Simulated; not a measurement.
# The substitutional impurity I_N in GaN (F-43m) at charge +1, part 2 of 2

Aim: the structure, spin and electronic states of I_N in GaN (F-43m) with charge +1. The model is a cell of 54 host atoms with 1 N taken out and 1 I put in.

Plane-wave PAW DFT, r2SCAN; relaxation and single points of a defect supercell at fixed charge in a uniform background.

So far: Set-up; Relaxation, r2SCAN.

**3. Levels and charges at this geometry**

Level of this step: plane-wave PAW DFT, r2SCAN; single point of a charged defect supercell on the structure relaxed with r2SCAN; PAW set soft_1.

This run also reports how far each state near the gap is spread, and the spin density at the nuclei.

Input file qp1_M1.point/input.yaml:

```yaml
crystal:
  checkpoint: "../qp1_M1.relax.run"
  host: checkpoint
total_charge: 1
basis:
  ecutwfc: 500
  xc_grid: 2
hamiltonian:
  xc: r2scan
  pseudopotentials: { kind: paw, paw: { folder: soft_1 } }
kpoints:
  mp_grid: { grid: [2, 2, 2], shift: [0.5, 0.5, 0.5] }
magnetization:
  spin_polarized: true
  initial_magnetization: 1
  spin_locking: { lock_magnetization: hard }
scf:
  occupations: { method: fixed }
  max_iter: 80
output:
  forces: true
  eigenvalues: true
  charged_corrections:
    epsilon: 6.0
    static_epsilon: 10.56
    defect_position: [0.416667, 0.416667, 0.416667]
  eigenstates: { localisation: true }
  populations: true
  efg: {}
checkpoint:
  read: "../qp1_M1.relax.run"
  write: "../qp1_M1.point.run"
  compress: false
  write_wavefunctions: false
  write_every: 100000
```

Started as:

```sh
> dft run input.yaml --threads 4 --pin off --max-ram 15073MiB --backend cpu --events-out ev --progress --plain --runs-dir out
```

Numbers of over 12 decimals in the logs are rounded to 6 here.

The log of the run:

```text
[...]
crystal.checkpoint: the structure is that of <dir>, a `relax` run, at its step 16: its result, under r2scan at a charge of 1 e; 54 atoms read, 0 with a starting moment; crystal.structure_sha256 for this input is
I: output.efg is read without spin–orbit coupling, which moves field gradients at and beside such atoms by some per cent and up to a factor of two; PAW files take it under magnetization.noncollinear and magnetization.spin_orbit
[...]
Crystal: 54 atoms, lattice volume = 614.353 Å³
Basis set: ecut = 500 eV, 15593 PW (Γ), exchange–correlation on 144×144×144 points (8 copies of the dense FFT grid, shifted against one another)
Bands: 303, of which v1, the nominal top of the filled ones, is band 249 counted from 1 (248 counted from 0)
Symmetry: 1 space group operations
[...]
k-points: 4 of 8 (time reversal used)
[...]
Stability of the state it starts from, as read at its close in the collinear treatment: not read, because the mixer in use, unlike msr1, does not test its closes by its own steps (another_mixer); its run was given moments
Starting moments: Σ|m| = 1 μB on 54 of 54 sites; this step starts from the density that it was given
[...]
SCF iter   1: F=—  HF=-119909.151263 eV  |F-HF|=—  |Δ(HF+E_count)|=         —  Δρ=7.50e-7 (↑7.50e-7 ↓7.50e-7)  dr2=1.29e-8  dr2_τ=5.29e-11  dr2_m=2.80e-11  M=1.000 μB ∫|m|=1.101 μB  β_m=1.20  ethr=8.23e-12  ⟨swp⟩=3.4  Hψ=5979  notcnv=0
[...]
SCF iter   2: F=-119909.151263 eV  HF=-119909.151263 eV  |F-HF|=1.15e-8  |Δ(HF+E_count)|=   1.14e-8  Δρ=5.52e-7 (↑5.48e-7 ↓5.52e-7)  dr2=7.17e-9  dr2_τ=2.99e-11  dr2_m=5.17e-12  M=1.000 μB ∫|m|=1.101 μB  ethr=2.60e-12  ⟨swp⟩=2.5  Hψ=4448  notcnv=0
SCF 1 converged in 2 iterations: F = -119909.151263 eV  dr2 = 7.17e-9
[...]
this state was not tested for a lower state beside it, because the mixer in use, unlike msr1, does not test its closes by its own steps (another_mixer; see scf.mixing.algorithm and scf.lower_state_search)
SCF converged after 2 iterations
Magnetization: 1.0000 μB (249.0000 up, 248.0000 down)
Absolute magnetization: 1.1066 μB (∫|ρ↑−ρ↓|, with the PAW one-centre terms)
[...]
Per-site moments (μB) at R_I (Å): [(0.00144725, 0.799078), (0.040746, 0.795775), (0.0051527, 0.797971), [... 51 left out ...]
Free energy (F): -119909.151263 eV
[...]
Internal energy: -119909.151263 eV  (E = F + TS)
E sigma→0 (E₀):  -119909.151263 eV
Fermi energy:    12.751479 (↑ 12.772486, ↓ 9.988978) eV
[...]
--- Forces (eV/Å), atoms counted from 1 ---
  atom   1  Ga    -0.00081338    -0.00039129    -0.00104868
  atom   2  N      0.00013423    -0.00096785    -0.00081444
  [... 7 atoms left out ...]
  atom  10  N      0.00330757     0.00494577     0.00214205
  [... 1 atom left out ...]
  atom  12  N     -0.00397162    -0.00330949     0.00228160
  [... 3 atoms left out ...]
  atom  16  N      0.00443273    -0.00532241     0.00029318
  [... 10 atoms left out ...]
  atom  27  Ga     0.00190020    -0.00328892     0.00398368
  atom  28  I     -0.00226015     0.00325237    -0.00223740
  atom  29  Ga     0.00210579    -0.00099817     0.00407137
  atom  30  N     -0.00368822    -0.00323089     0.00095887
  [... 2 atoms left out ...]
  atom  33  Ga     0.00254382    -0.00022712     0.00409167
  [... 11 atoms left out ...]
  atom  45  Ga     0.00218453    -0.00547186     0.00348465
  atom  46  N      0.00092410    -0.00171714    -0.00464358
  [... 8 atoms left out ...]
  max |Σ_I F_I| component: 4.04e-3 eV/Å
--- PAW observables at the nuclei: V_zz in 10²¹ V/m², potentials from the cell's mean, atoms counted from 1 ---
  [... 18 lines on atoms farther from the defect left out ...]
  atom  10  N  V_zz =    +1.982219   η = 0.7111   by run symmetry: allowed
            electrostatic potential = -518.481481 V   contact ρ = 1412.393548 e/Å³   contact ρ_s (e/Å³): all electrons +0.183970, valence +0.182613
  [... 2 lines on atoms farther from the defect left out ...]
  atom  12  N  V_zz =    +2.009963   η = 0.7607   by run symmetry: allowed
[...]
atom  16  N  V_zz =    -2.233717   η = 0.7782   by run symmetry: allowed
[...]
atom  27  Ga V_zz =   +16.680041   η = 0.0724   by run symmetry: allowed
[...]
atom  28  I  V_zz =    -5.519741   η = 0.1163   by run symmetry: allowed
[...]
atom  29  Ga V_zz =   +16.704074   η = 0.0734   by run symmetry: allowed
[...]
atom  30  N  V_zz =    +1.999590   η = 0.7143   by run symmetry: allowed
[...]
atom  33  Ga V_zz =    +7.706974   η = 0.0090   by run symmetry: allowed
[...]
atom  45  Ga V_zz =   +16.705822   η = 0.0744   by run symmetry: allowed
[...]
atom  46  N  V_zz =    +2.000679   η = 0.7142   by run symmetry: allowed
[...]
--- Charged-cell corrections in eV (Makov–Payne, q = +1.000 e, ε = 6.000 of the electrons, 10.560 with the ions) ---
[...]
E_corr1          = +0.407697  (monopole, q²α_M/2εL)
  F Makov-Payne    = n/a  (the rows are of the electrons' constant alone; dft place-levels tells what screens the charge)
[...]
--- Band table (eV; the first three rows and the last of 8) ---
[...]
[... further k-points left out ...]
--- Löwdin populations: 54 sites ---
  site symbol       q [e]    m [muB]
     0     Ga     12.1518     0.0056
     1      N      5.7977     0.0519
  [... 7 atoms left out ...]
     9      N      5.8041     0.0075
  [... 1 atom left out ...]
    11      N      5.8042     0.0071
  [... 3 atoms left out ...]
    15      N      5.8126     0.0707
  [... 10 atoms left out ...]
    26     Ga     12.3107     0.0084
    27      I     16.3023    -0.0003
    28     Ga     12.3099     0.0083
    29      N      5.8039     0.0068
  [... 2 atoms left out ...]
    32     Ga     12.4278     0.2365
  [... 11 atoms left out ...]
    44     Ga     12.3099     0.0083
    45      N      5.8039     0.0068
  [... 8 atoms left out ...]
  spilling = 0.001787 (of n_electrons = 497.000000)
```

The job ended after 1.7 min (4 threads of Arm Neoverse V2, shared host; peak memory 4.9 GiB).

States next to the filling edge at the first k-point, on the run's own zero (eigenstates.tsv). The participation number counts the atoms that a state is spread over, of 54; bands count from 0.

| spin | band | energy (eV) | occupation | participation | largest share on | share |
| --- | --- | --- | --- | --- | --- | --- |
| down | 242 | 9.306 | 1.00 | 30.1 | N16 | 0.06 |
| down | 243 | 9.327 | 1.00 | 22.2 | N34 | 0.14 |
| down | 244 | 9.552 | 1.00 | 32.7 | I28 | 0.05 |
| down | 245 | 9.581 | 1.00 | 27.5 | I28 | 0.08 |
| down | 246 | 9.979 | 1.00 | 34.5 | N16 | 0.05 |
| down | 247 | 9.989 | 1.00 | 31.0 | N16 | 0.06 |
| down | 248 | 12.730 | 0.00 | 49.9 | Ga33 | 0.04 |
| down | 249 | 13.873 | 0.00 | 20.5 | Ga33 | 0.17 |
| down | 250 | 14.085 | 0.00 | 34.9 | Ga27 | 0.07 |
| down | 251 | 14.195 | 0.00 | 26.9 | Ga29 | 0.09 |
| down | 252 | 14.507 | 0.00 | 43.3 | Ga27 | 0.07 |
| up | 243 | 9.300 | 1.00 | 24.5 | N34 | 0.12 |
| up | 244 | 9.526 | 1.00 | 32.8 | I28 | 0.06 |
| up | 245 | 9.557 | 1.00 | 27.0 | I28 | 0.08 |
| up | 246 | 9.951 | 1.00 | 34.8 | N16 | 0.04 |
| up | 247 | 9.960 | 1.00 | 32.0 | N16 | 0.06 |
| up | 248 | 12.329 | 1.00 | 21.9 | Ga33 | 0.15 |
| up | 249 | 13.220 | 0.00 | 34.7 | Ga33 | 0.10 |
| up | 250 | 14.024 | 0.00 | 31.4 | Ga27 | 0.10 |
| up | 251 | 14.150 | 0.00 | 26.4 | Ga29 | 0.10 |
| up | 252 | 14.462 | 0.00 | 43.4 | Ga27 | 0.07 |
| up | 253 | 14.767 | 0.00 | 41.2 | I28 | 0.06 |

Löwdin populations of the atoms near the centre, and their excess over far atoms of the same element, which can also hold differences between inequivalent host sites (the log counts sites from 0):

| atom | distance from the centre (Å) | electrons | excess |
| --- | --- | --- | --- |
| I28 | 0.11 | 16.302 | - |
| Ga29 | 2.42 | 12.310 | 0.146 |
| Ga27 | 2.42 | 12.311 | 0.146 |
| Ga45 | 2.42 | 12.310 | 0.146 |
| Ga33 | 2.64 | 12.428 | 0.263 |
| N12 | 3.22 | 5.804 | 0.006 |
| N30 | 3.22 | 5.804 | 0.005 |
| N10 | 3.22 | 5.804 | 0.005 |

The largest moments in the atoms' spheres: N16 0.06, N32 0.06, N34 0.05, Ga33 0.05, N4 0.04, N20 0.04 μB.

Contact couplings A = (2/3) μ0 ge μB gN μN ρs / (2S h), for each element's most abundant magnetic isotope:

| atom | isotope | distance from the centre (Å) | contact spin density (e/Å³) | A (MHz) |
| --- | --- | --- | --- | --- |
| Ga33 | 69Ga | 2.64 | 6.64 | 1058.9 |
| Ga17 | 69Ga | 3.74 | 0.397 | 63.3 |
| Ga49 | 69Ga | 3.75 | 0.397 | 63.2 |
| Ga51 | 69Ga | 3.75 | 0.392 | 62.4 |
| Ga35 | 69Ga | 3.74 | 0.391 | 62.4 |
| Ga15 | 69Ga | 3.74 | 0.378 | 60.2 |
| Ga31 | 69Ga | 3.75 | 0.377 | 60.1 |
| N16 | 14N | 3.23 | 1.02 | 48.9 |
| N34 | 14N | 3.23 | 1.02 | 48.8 |
| N32 | 14N | 3.23 | 1.02 | 48.8 |

From the caveats of place-levels on the r2SCAN run of this state at a 2×2×2 shifted mesh, each cut to its opening words:

- charge +1 (1 μB): it parts from the run at its places by a charge that spreads by about 2.9 Å along one vector (1.3 Å or more is wide), by its potential at epsilon 6, taken for [...]
- charge +1 (1 μB): its alignment with the host at atomic sites is doubtful: the mean over the far sites moves by -0.0902 eV from their farther parts to their nearer, more than [...]
- charge +1 (1 μB): flagged: stability check not made

**4. Outcome**

```yaml
charge: +1
total_moment: 1.00 μB, locked in the input
energy_gained_in_the_first_finished_relaxation_of_this_state_as_set_up: 16.80 eV, from the randomly displaced start
largest_displacement_from_the_ideal_sites: 0.69 Å
neighbours_of_i28: Ga 2.46, Ga 2.46, Ga 2.46, Ga 2.53, N 3.15, N 3.15, N 3.15 Å
move_of_i28_off_its_site: 0.11 Å
states_at_the_filling_edge: highest filled above lowest empty
```

At charge +1 the cell relaxes by 16.80 eV from its start (a figure that depends in part on that start) in its first finished relaxation; after the last one (r2SCAN) atoms stand up to 0.69 Å from the ideal sites. place-levels (r2SCAN) holds charge +1 at 1 μB, and puts (+2/+1) at 2.52 eV and (+1/0) at 2.56 eV (with band filling) (no change of the lowest state) above the valence top, with a gap of 2.17 eV. The energy fell by 16.801 eV from the randomly displaced start; against the sites as typed, Ga33 ends farthest off, by 0.69 Å, once the mean shift is taken out. Against a neutral run at the same places, place-levels reads the difference in charge as wide (2.92 Å where it is widest against the cell, wide from 1.35 Å); the carrier so read can be that of either run. Under r2SCAN at a 2×2×2 shifted mesh, the highest filled level lies above the lowest empty one, over k-points or spin channels, which fixed occupations don't describe. Under r2SCAN the spin or a carrier reads as spread out; as far as it is, those hyperfine couplings shrink as the cell grows and aren't those of a centre alone. Limits: r2SCAN makes the gap too small and tends to spread out bound carriers; spin–orbit coupling, which can matter with heavy atoms, is left out.

[Logs are printed without paths, hosts, clocks, repeated set-up lines and the standing remarks that a program may print on its own settings, such as how far it seeks lower states.]

[Hosts, paths, dates, database ids (printed as entryN), source tags and the programs' standing remarks are cut or masked in the printed files.]

[A defect's name tells the site on which it was built; relaxed atoms can leave that site.]

[For some hosts the program warned that the k-mesh of the response run may be too coarse for force constants and the static dielectric constant; such warnings are not shown here.]
